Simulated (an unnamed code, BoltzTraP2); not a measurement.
**ZrSeS: band edges, effective masses and transport**

Wanted: the gap, valleys, effective masses and constant-relaxation-time transport of ZrSeS.

Program: the unnamed code. Level of theory: DFT LDA, scalar-relativistic, plane waves, PAW. Results are calculated unless marked as measured.

## (1) The starting structure

The structure is trigonal, space group P3m1 (No. 156). Conventional cell: a = 3.750 Å, b = 3.750 Å, c = 6.235 Å, α = 90.00°, β = 90.00°, γ = 120.00°. Zr has 3 S at 2.57 Å and 3 Se at 2.70 Å nearest. Se has 3 Zr at 2.70 Å nearest. Nearest to S lie 3 Zr at 2.57 Å. Farther neighbours and most contacts between anions are not listed.

## (2) A first look on a coarse mesh

A cheap first run: it tells metal from semiconductor and sets the mesh and the occupations of what follows.

Contents of input.yaml:

```yaml
crystal:
  lattice:
    - [3.750024, 0.0, 0.0]
    - [-1.875012, 3.247616, 0.0]
    - [0.0, 0.0, 6.234821]
  atoms:
    - { symbol: Zr, position: [0.0, 0.0, 0.01251] }
    - { symbol: Se, position: [0.666667, 0.333333, 0.753378] }
    - { symbol: S, position: [0.333333, 0.666667, 0.234112] }
kpoints:
  mp_grid: { grid: [6, 6, 4] }
hamiltonian:
  xc: lda
scf:
  occupations: { method: gaussian, width: 0.1 }
output:
  forces: true
  stress: true
  eigenvalues: true
```

Command:

```bash
$ dft run input.yaml --threads 2 --pin off --max-ram 5120MiB --backend cpu --events-out ev --progress --plain --runs-dir out
```

Numbers of over 12 decimals in the logs are rounded to 6 here.

The log of the run:

```text
Warning: the atoms were moved onto the symmetric positions of the space group found under crystal.symmetry.tolerance 1.0e-5 (fractional; no operation is sought that the atoms, as they stand in a round, miss by more than twice it, and no atom is moved by as much as it), and the run uses the moved positions. Before a round's move an operation carried an atom to 3.75e-6 Å from where it should land, the largest such dist [...]
Engine: dft, x86_64-unknown-linux-gnu
Pseudopotentials: kind: paw
Pseudopotential: Zr, paw, valence charge 12, recommended cutoff 420 eV (normal), Zr.paw
Pseudopotential: Se, paw, valence charge 16, recommended cutoff 420 eV (normal), Se.paw
Pseudopotential: S, paw, valence charge 6, recommended cutoff 420 eV (normal), S.paw
Functional definition: SPW92
  exchange = slater_x
  correlation = pw_c
Crystal: 3 atoms, lattice volume = 75.932 Å³
Basis set: ecut = 420 eV, 1521 PW (Γ)
Bands: 21, of which v1, the nominal top of the filled ones, is band 17 counted from 1 (16 counted from 0)
Symmetry: 6 space group operations
Space group: P3m1 (ITA 156), of the structure as read, at distance tolerance 4.2e-5 Å
k-points: 24 of 144 (time reversal used)
Non-local potential: Zr, projectors of the file, l = 0: 3, l = 1: 2, l = 2: 2, l = 3: 2
Non-local potential: Se, projectors of the file, l = 0: 2, l = 1: 2, l = 2: 3, l = 3: 1
Non-local potential: S, projectors of the file, l = 0: 2, l = 1: 2, l = 2: 2
PAW form: soft (Blöchl's): semilocal exchange-correlation on the pseudo side does not see the compensation charge
PAW frozen core: Zr, regenerated for the run's functional, and the local potential with it (the file was generated under x = pbe(κ = 0.804, μ = 0.219515), c = pbe(β = 0.066725))
PAW frozen core: Se, regenerated for the run's functional, and the local potential with it (the file was generated under x = pbe(κ = 0.804, μ = 0.219515), c = pbe(β = 0.066725))
PAW frozen core: S, regenerated for the run's functional, and the local potential with it (the file was generated under x = pbe(κ = 0.804, μ = 0.219515), c = pbe(β = 0.066725))
PAW one-centre angular grid: Zr, 590 points (default); XC on 64 Gauss nodes
PAW one-centre angular grid: Se, 590 points (default); XC on 64 Gauss nodes
PAW one-centre angular grid: S, 110 points (default); XC on 64 Gauss nodes
Initial density: superposition of atomic densities (neutral atoms: chi_scale 0, normalization atom), corrected by the library's trained network
Initial wavefunctions: pseudopotential atomic-orbital guess
Functional: x = slater, c = lda
SCF iter   1: F=—  HF=-10334.555102 eV  |F-HF|=—  |Δ(HF+E_count)|=         —  Δρ=5.71e-3  dr2=3.17e-2  ethr=1.77e-3  ⟨swp⟩=5.1  Hψ=2309  notcnv=0
preconditioner: auto → Resta (q_TF=auto, 2.386 Å⁻¹)  ε∞=6.2  [insulator: Δε(μ)=0.564 eV  Ē_g=7.445 eV  σ=0.100 eV  W_gap=1.00  n_scr=22 (ndim 8)  ℏωp=17.0 eV  f_vac=0.070  D(μ)=0.00/eV (n_scr^D=0)  ε∞_Penn≈6.2]
SCF iter   2: F=—  HF=-10334.549042 eV  |F-HF|=—  |Δ(HF+E_count)|=   6.06e-3  Δρ=2.73e-3  dr2=3.37e-3  ethr=9.33e-5  ⟨swp⟩=1.0  Hψ=696  notcnv=0
SCF iter   3: F=—  HF=-10334.548462 eV  |F-HF|=—  |Δ(HF+E_count)|=   5.80e-4  Δρ=9.80e-4  dr2=5.46e-4  ethr=9.92e-6  ⟨swp⟩=1.7  Hψ=532  notcnv=0
SCF iter   4: F=—  HF=-10334.548415 eV  |F-HF|=—  |Δ(HF+E_count)|=   4.69e-5  Δρ=1.83e-4  dr2=4.67e-5  ethr=1.61e-6  ⟨swp⟩=2.9  Hψ=839  notcnv=0
SCF iter   5: F=—  HF=-10334.548418 eV  |F-HF|=—  |Δ(HF+E_count)|=   2.96e-6  Δρ=6.64e-5  dr2=6.34e-6  ethr=1.37e-7  ⟨swp⟩=2.0  Hψ=886  notcnv=0
SCF iter   6: F=—  HF=-10334.548418 eV  |F-HF|=—  |Δ(HF+E_count)|=   1.45e-7  Δρ=2.47e-5  dr2=8.11e-7  ethr=1.86e-8  ⟨swp⟩=2.0  Hψ=888  notcnv=0
SCF iter   7: F=-10334.548418 eV  HF=-10334.548418 eV  |F-HF|=1.88e-8  |Δ(HF+E_count)|=   1.82e-7  Δρ=7.53e-6  dr2=7.64e-8  ethr=2.94e-10  ⟨swp⟩=3.0  Hψ=2065  notcnv=0
SCF 1 converged in 7 iterations: F = -10334.548418 eV  dr2 = 7.64e-8
  greatest PAW one-centre occupation: 1.000 electrons in one spin orbital (limit 2), on the Se atom at site 1 (counted from 0), in its partial waves of l = 2
SCF converged after 7 iterations
Free energy (F): -10334.548418 eV
Harris-Foulkes:  -10334.548418 eV  (|F-HF|=1.88e-8)
Internal energy: -10334.548418 eV  (E = F + TS)
E sigma→0 (E₀):  -10334.548418 eV
Entropy (-TS):   -0.000001 eV (-0.000 meV/atom)
Fermi energy:    7.426727 eV
--- Per-component energies (eV) ---
  E_band       = -563.869893
  E_kinetic    = 558.278158
  E_local      = -4030.025090  (includes V_loc(G=0)·N_el)
  E_nonlocal   = -477.899586
  E_hartree    = 1818.450675
  E_xc         = -360.466524
  E_vxc        = -376.972603  (∫ρ·V_xc dr)
  E_paw        = -5243.959173  (= ΣΔE_a)
  E_vpaw       = 125.839722  (= ΣTr[D̂ρ^β])
  E_aug_tail   = -0.000572  (compensation charges beyond the density's cutoff)
  E_ewald      = -2601.667266
  E_core_change = 2.740961  (= ΣΔE_core)
  E_smearing   = -0.000001  (= −TS)
  E_closure    = -0.000000  (closes the sum)
  Σ components = -10334.548418   (vs F -10334.548418, Δ=0.00e0)
--- Forces (eV/Å), atoms counted from 1 ---
  atom   1  Zr     0.00000000    -0.00000000     0.07031230
  atom   2  Se     0.00000000     0.00000000     0.26774163
  atom   3  S      0.00000000    -0.00000000    -0.33807557
  max |Σ_I F_I| component: 2.16e-5 eV/Å
--- Stress (GPa, compression-positive) ---
       -4.778279       0.000000      -0.000000
        0.000000      -4.778279       0.000000
        0.000000       0.000000      -3.410703
  P = ⅓ Tr σ = -4.3224 GPa (-43.224 kbar)
--- Band table (eV; the first three rows and the last of 24) ---
  k-point 0: bands = [... 13 lower, 4.2458, 6.9241, 7.1424, 7.1424, 8.3062, 8.3062, 8.9958, 11.7289]
  k-point 1: bands = [... 13 lower, 4.2583, 6.1167, 7.0903, 7.0903, 8.2955, 8.2955, 9.2181, 11.8696]
  k-point 2: bands = [... 13 lower, 4.2710, 5.2762, 7.0394, 7.0394, 8.2845, 8.2845, 9.3185, 12.0179]
  k-point 23: bands = [... 13 lower, 3.8130, 5.0053, 5.1840, 5.2306, 8.9861, 9.4401, 9.6246, 11.9488]
```

It took 2.5 s on 2 threads of INTEL XEON PLATINUM 8581C at 2.10GHz (Emerald Rapids), shared host; peak memory 0.44 GiB.

Numbers from this step:

```yaml
free_energy: -10334.5484 eV
pressure: -4.322 GPa
energy_per_atom: -3444.8495 eV
volume_per_atom: 25.31 Å³
vbm_k: 0, 0, 0
cbm_k: 0, -0.5, -0.5
gap_on_the_ground_state_mesh: 0.5742 eV
direct_gap_on_the_ground_state_mesh: 1.164 eV
```

Force by atom:

| atom | x (eV/Å) | y (eV/Å) | z (eV/Å) | size |
| --- | --- | --- | --- | --- |
| Zr1 | 0.000 | 0.000 | 0.070 | 0.070 |
| Se2 | 0.000 | 0.000 | 0.268 | 0.268 |
| S3 | 0.000 | 0.000 | -0.338 | 0.338 |

The cell starts stretched (-4.3 GPa), and the mesh shows a gap of 0.57 eV.

## (3) Relaxation, smearing width 0.02 eV

Band edges move by tens of meV for each per cent of volume, so cell and ions are relaxed before anything is read from the bands.

input.yaml, the sections that differ from step 2:

```yaml
kpoints:
  mp_grid: { grid: [12, 12, 6] }
scf:
  occupations: { method: gaussian, width: 0.02 }
relax:
  adjacent_minimum: "off"
  f_tol: 0.005
  max_steps: 80
  cell: { stress_tol: 0.05 }
# crystal, hamiltonian, output: as in step 2
```

The log of the run:

```text
[...]
Crystal: 3 atoms, lattice volume = 75.932 Å³
Basis set: ecut = 420 eV, 1521 PW (Γ)
Bands: 21, of which v1, the nominal top of the filled ones, is band 17 counted from 1 (16 counted from 0)
Symmetry: 6 space group operations
[...]
k-points: 100 of 864 (time reversal used)
[...]
SCF iter   1: F=—  HF=-10334.570760 eV  |F-HF|=—  |Δ(HF+E_count)|=         —  Δρ=5.84e-3  dr2=3.45e-2  ethr=1.77e-3  ⟨swp⟩=6.1  Hψ=9337  notcnv=0
[...]
SCF iter   7: F=-10334.563805 eV  HF=-10334.563805 eV  |F-HF|=1.58e-8  |Δ(HF+E_count)|=   2.54e-7  Δρ=7.17e-6  dr2=6.80e-8  ethr=2.94e-10  ⟨swp⟩=4.7  Hψ=7490  notcnv=0
SCF 1 converged in 7 iterations: F = -10334.563805 eV  dr2 = 6.80e-8
[...]
relax step   1: F+E_penalty+E_count = -10334.56380520 eV  Δ(F+E_penalty+E_count) = +0.000e0 eV  max|allowed force component| = 3.303e-1 eV/Å  Δτ_max = 0.0000 Å  P = -4.410 GPa  Ω = 75.932 Å³  (7 SCF iters, dr2 threshold 1.00e-7 eV, accepted)
Crystal: 3 atoms, lattice volume = 66.646 Å³
Basis set: ecut = 420 eV, 1287 PW (Γ)
[...]
iter 1 solved again at ethr=2.45e-3 eV; its pass at ethr=3.10e-3 eV (dr2=8.34e-1 eV) is discarded
[...]
SCF iter   8: F=-10334.611984 eV  HF=-10334.611984 eV  |F-HF|=1.67e-8  |Δ(HF+E_count)|=   2.10e-7  Δρ=8.28e-6  dr2=8.07e-8  ethr=8.82e-10  ⟨swp⟩=5.0  Hψ=9358  notcnv=0
SCF 2 converged in 8 iterations: F = -10334.611984 eV  dr2 = 8.07e-8
relax step   2: F+E_penalty+E_count = -10334.61198421 eV  Δ(F+E_penalty+E_count) = -4.818e-2 eV  max|allowed force component| = 4.165e-1 eV/Å  Δτ_max = 0.0801 Å  P = +3.439 GPa  Ω = 66.646 Å³  energy of the carried Pulay correction = +1.361e-3 eV  (8 SCF iters, dr2 threshold 3.00e-7 eV, accepted)
Crystal: 3 atoms, lattice volume = 68.283 Å³
Basis set: ecut = 420 eV, 1315 PW (Γ)
[...]
SCF iter   7: F=-10334.655705 eV  HF=-10334.655705 eV  |F-HF|=1.09e-8  |Δ(HF+E_count)|=   9.16e-8  Δρ=5.58e-6  dr2=2.42e-8  ethr=8.82e-10  ⟨swp⟩=4.3  Hψ=6975  notcnv=0
SCF 3 converged in 7 iterations: F = -10334.655705 eV  dr2 = 2.42e-8
relax step   3: F+E_penalty+E_count = -10334.65570516 eV  Δ(F+E_penalty+E_count) = -4.372e-2 eV  max|allowed force component| = 2.771e-2 eV/Å  Δτ_max = 0.0237 Å  P = -0.334 GPa  Ω = 68.283 Å³  energy of the carried Pulay correction = +1.109e-3 eV  (7 SCF iters, dr2 threshold 3.00e-7 eV, accepted)
[...]
relax step   4: F+E_penalty+E_count = -10334.66056499 eV  Δ(F+E_penalty+E_count) = -4.860e-3 eV  max|allowed force component| = 1.855e-2 eV/Å  Δτ_max = 0.0317 Å  P = -0.027 GPa  Ω = 66.883 Å³  energy of the carried Pulay correction = +1.324e-3 eV  (7 SCF iters, dr2 threshold 3.00e-7 eV, accepted)
[...]
relax step   5: F+E_penalty+E_count = -10334.66056920 eV  Δ(F+E_penalty+E_count) = -4.207e-6 eV  max|allowed force component| = 8.915e-3 eV/Å  Δτ_max = 0.0046 Å  P = -0.001 GPa  Ω = 67.019 Å³  energy of the carried Pulay correction = +1.303e-3 eV  (6 SCF iters, dr2 threshold 2.15e-8 eV, accepted)
[...]
relax step   6: F+E_penalty+E_count = -10334.66058524 eV  Δ(F+E_penalty+E_count) = -1.604e-5 eV  max|allowed force component| = 8.096e-4 eV/Å  Δτ_max = 0.0015 Å  P = -0.002 GPa  Ω = 66.971 Å³  energy of the carried Pulay correction = +1.311e-3 eV  (5 SCF iters, dr2 threshold 4.97e-9 eV, accepted)
[...]
SCF iter   6: F=-10334.659538 eV  HF=-10334.659538 eV  |F-HF|=0.00e0  |Δ(HF+E_count)|=  4.00e-11  Δρ=1.41e-7  dr2=1.23e-11  ethr=1.00e-12  ⟨swp⟩=6.0  Hψ=9411  notcnv=0
SCF 7 converged in 6 iterations: F = -10334.659538 eV  dr2 = 1.23e-11
relax step   7: F+E_penalty+E_count = -10334.65953765 eV  Δ(F+E_penalty+E_count) = +1.048e-3 eV  max|allowed force component| = 8.589e-4 eV/Å  Δτ_max = 0.0000 Å  P = -0.009 GPa  Ω = 66.971 Å³  stress off target by 1.16e-2 GPa  SCF on the basis re-selected at this cell (its energy is not comparable with the rows above)  (6 SCF iters)
basis re-selected at this cell: Δ(F+E_penalty+E_count) = +1.048e-3 eV, ΔP = -0.008 GPa vs the last step (what re-selecting the basis moved, of the pressure what is left beyond the Pulay correction that the steps carried, after the strain that the cell walked since its last selection, with what the two solves' SCF thresholds leave and, on support functions, any second-order correction that the steps lacked; it is no measure of the basis error at this ecutwfc). The dense FFT grid was sized anew with the basis: this SCF ran on 25×25×40 points, the steps before it on 27×27×45, so part of this shift can come from that change (see relax.cell in the input reference). [rest of the remark cut]
SCF converged after 6 iterations
Free energy (F): -10334.659538 eV
[...]
Internal energy: -10334.659538 eV  (E = F + TS)
E sigma→0 (E₀):  -10334.659538 eV
Fermi energy:    9.157690 eV
[...]
--- Forces (eV/Å), atoms counted from 1 ---
  atom   1  Zr     0.00000000    -0.00000000     0.00085963
  atom   2  Se     0.00000000     0.00000000    -0.00040162
  atom   3  S      0.00000000    -0.00000000    -0.00045582
  max |Σ_I F_I| component: 2.20e-6 eV/Å
--- Stress (GPa, compression-positive) ---
       -0.008080       0.000000       0.000000
        0.000000      -0.008080      -0.000000
        0.000000      -0.000000      -0.011577
  P = ⅓ Tr σ = -0.0092 GPa (-0.092 kbar)
--- Band table (eV; the first three rows and the last of 100) ---
  k-point 0: bands = [... 13 lower, 5.9496, 9.0099, 9.0323, 9.0323, 10.1436, 10.1436, 10.6829, 13.4277]
  k-point 1: bands = [... 13 lower, 5.9647, 8.3920, 8.9677, 8.9677, 10.1311, 10.1311, 10.9187, 13.5725]
  k-point 2: bands = [... 13 lower, 5.9960, 7.2888, 8.8442, 8.8442, 10.1051, 10.1051, 11.1212, 13.8792]
  k-point 99: bands = [... 13 lower, 5.5292, 6.3538, 6.8848, 6.8940, 10.9737, 11.2170, 11.3297, 14.2260]
--- Relaxed structure (6 steps of the walk, 6 accepted, 1 SCFs on fresh bases) ---
  F+E_penalty+E_count = -10334.65953765 eV   max|allowed force component| = 8.589e-4 eV/Å   (the final SCF, on the basis selected at the relaxed cell)
  cell:  # Å, volume = 66.9710 Å³
    - [3.645624, 0, 0]
    - [-1.822812, 3.157203, 0]
    - [0, 0, 5.818513]
  atoms:
    - { symbol: Zr, position: [0, 0, 0.013337] }
    - { symbol: Se, position: [0.666667, 0.333333, 0.732996] }
    - { symbol: S, position: [0.333333, 0.666667, 0.253667] }
```

Run time: 41 s. Hardware: 2 threads; peak memory 0.59 GiB.

Relaxation path:

| step | energy less that of the first step (eV) | largest force component (eV/Å) | pressure (GPa) | volume (Å³) |
| --- | --- | --- | --- | --- |
| 1 | 0.0000 | 0.3303 | -4.41 | 75.93 |
| 2 | -0.0482 | 0.4165 | 3.44 | 66.65 |
| 3 | -0.0919 | 0.0277 | -0.33 | 68.28 |
| 4 | -0.0968 | 0.0186 | -0.03 | 66.88 |
| 5 | -0.0968 | 0.0089 | 0.00 | 67.02 |
| 6 | -0.0968 | 0.0008 | 0.00 | 66.97 |
| 7* | -0.0957 | 0.0009 | -0.01 | 66.97 |

Relaxation steps marked * repeat the geometry before them on a plane-wave basis chosen anew for their cell, so energy and pressure can jump there.

Forces are held to the 6 operations that the run works with; a distortion that breaks them can't arise in this run.

| conventional cell, symmetrised | before | after | change |
| --- | --- | --- | --- |
| a (Å) | 3.750 | 3.646 | -2.8 % |
| b (Å) | 3.750 | 3.646 | -2.8 % |
| c (Å) | 6.235 | 5.819 | -6.7 % |
| volume (Å³/atom) | 25.31 | 22.32 | -11.8 % |

The atoms that moved most (Å, as changes of fractional coordinates times the final cell):

| atom | dx | dy | dz | length |
| --- | --- | --- | --- | --- |
| Se2 | 0.000 | 0.000 | -0.119 | 0.119 |
| S3 | 0.000 | 0.000 | 0.114 | 0.114 |

The relaxed structure:

```
Zr Se S
1.0
     3.64562    0.00000    0.00000
    -1.82281    3.15720    0.00000
     0.00000    0.00000    5.81851
Zr Se S
1 1 1
Direct
  0.00000 0.00000 0.01334
  0.66667 0.33333 0.73300
  0.33333 0.66667 0.25367
```

This step gave:

```yaml
free_energy: -10334.6595 eV
pressure: -0.009246 GPa
energy_per_atom: -3444.8865 eV
volume_per_atom: 22.32 Å³
gap_on_the_ground_state_mesh: 0.2515 eV
direct_gap_on_the_ground_state_mesh: 1.111 eV
```

The relaxation ends with a largest force component of 8.6e-4 eV/Å and a pressure of -0.01 GPa.

## (4) Relaxation, smearing width 0.01 eV

This relaxation starts from the cell in which the run before ended, with a plane-wave basis chosen for that cell.

input.yaml, the sections that differ from step 3:

```yaml
crystal:
  lattice:
    - [3.6456244234, 0.0, 0.0]
    - [-1.8228122117, 3.1572033634, 0.0]
    - [0.0, 0.0, 5.8185131098]
  atoms:
    - { symbol: Zr, position: [0.0, 0.0, 0.0133372667] }
    - { symbol: Se, position: [0.6666666667, 0.3333333333, 0.7329961188] }
    - { symbol: S, position: [0.3333333333, 0.6666666667, 0.2536666145] }
scf:
  occupations: { method: gaussian, width: 0.01 }
output:
  forces: true
  stress: true
  eigenvalues: true
  write_density: true
  write_potential: true
  elf: true
  volumetric_format: npy
# kpoints, hamiltonian, relax: as in step 3
```

The log of the run:

```text
[...]
Crystal: 3 atoms, lattice volume = 66.971 Å³
Basis set: ecut = 420 eV, 1291 PW (Γ)
Bands: 21, of which v1, the nominal top of the filled ones, is band 17 counted from 1 (16 counted from 0)
Symmetry: 6 space group operations
[...]
k-points: 100 of 864 (time reversal used)
[...]
--- Relaxed structure (1 steps of the walk, 1 accepted, 1 SCFs on fresh bases) ---
[...]
cell:  # Å, volume = 66.9710 Å³
    - [3.645624, 0.0, 0.0]
    - [-1.822812, 3.157203, 0.0]
    - [0.0, 0.0, 5.8185131098]
  atoms:
    - { symbol: Zr, position: [0.0, 0.0, 0.013337] }
    - { symbol: Se, position: [0.666667, 0.333333, 0.732996] }
    - { symbol: S, position: [0.333333, 0.666667, 0.253667] }
[key lines of the parts left out:]
SCF converged after 5 iterations
Free energy (F): -10334.659538 eV
Fermi energy:    9.157929 eV
P = ⅓ Tr σ = -0.0092 GPa (-0.092 kbar)
```

Elapsed: 9.5 s, on 2 threads; peak memory 0.55 GiB.

Little changed from the start: no atom moved by 0.005 Å and no cell edge by 0.1 %.

This step gave:

```yaml
pressure: -0.009244 GPa
```

## (5) Tight relaxation

The runs that follow take small differences, which need a base closer to rest than an ordinary relaxation gives.

input.yaml, the sections that differ from step 4:

```yaml
scf:
  occupations: { method: fixed }
output:
  forces: true
  stress: true
  eigenvalues: true
relax:
  adjacent_minimum: "off"
  f_tol: 0.001
  max_steps: 60
  cell: { stress_tol: 0.01 }
# crystal, kpoints, hamiltonian: as in step 4
```

The log of the run:

```text
[...]
Crystal: 3 atoms, lattice volume = 66.971 Å³
Basis set: ecut = 420 eV, 1291 PW (Γ)
Bands: 21, of which v1, the nominal top of the filled ones, is band 17 counted from 1 (16 counted from 0)
Symmetry: 6 space group operations
[...]
k-points: 100 of 864 (time reversal used)
[...]
k-point 99: bands = [... 13 lower, 5.5341, 6.3573, 6.8896, 6.8991, 10.9788, 11.2217, 11.3343, 14.2320]
--- Relaxed structure (3 steps of the walk, 3 accepted, 1 SCFs on fresh bases) ---
[...]
cell:  # Å, volume = 66.9498 Å³
    - [3.645474, 0.0, 0.0]
    - [-1.822737, 3.157073, 0]
    - [0.0, 0, 5.817156]
  atoms:
    - { symbol: Zr, position: [0, 0, 0.013342] }
    - { symbol: Se, position: [0.666667, 0.333333, 0.732935] }
    - { symbol: S, position: [0.333333, 0.666667, 0.253723] }
[key lines of the parts left out:]
SCF converged after 5 iterations
Free energy (F): -10334.659539 eV
Fermi energy:    9.037294 eV
P = ⅓ Tr σ = 0.0024 GPa (0.024 kbar)
```

Wall time 18 s (2 threads); peak memory 0.53 GiB; 35 s of CPU time.

Little changed from the start: no atom moved by 0.005 Å and no cell edge by 0.1 %.

Numbers from this step:

| Quantity | Value |
| --- | --- |
| pressure | 0.002419 GPa |
| gap on the ground-state mesh | 0.2510 eV |

[end of part 1 of 3]

[Launcher and loader lines and one remark on files are left out of these logs.]

[Logs are printed without paths, hosts, clocks, repeated set-up lines and the standing remarks that a program may print on its own settings, such as how far it seeks lower states.]

[Hosts, paths, dates, database ids (printed as entryN), source tags and the programs' standing remarks are cut or masked in the printed files.]
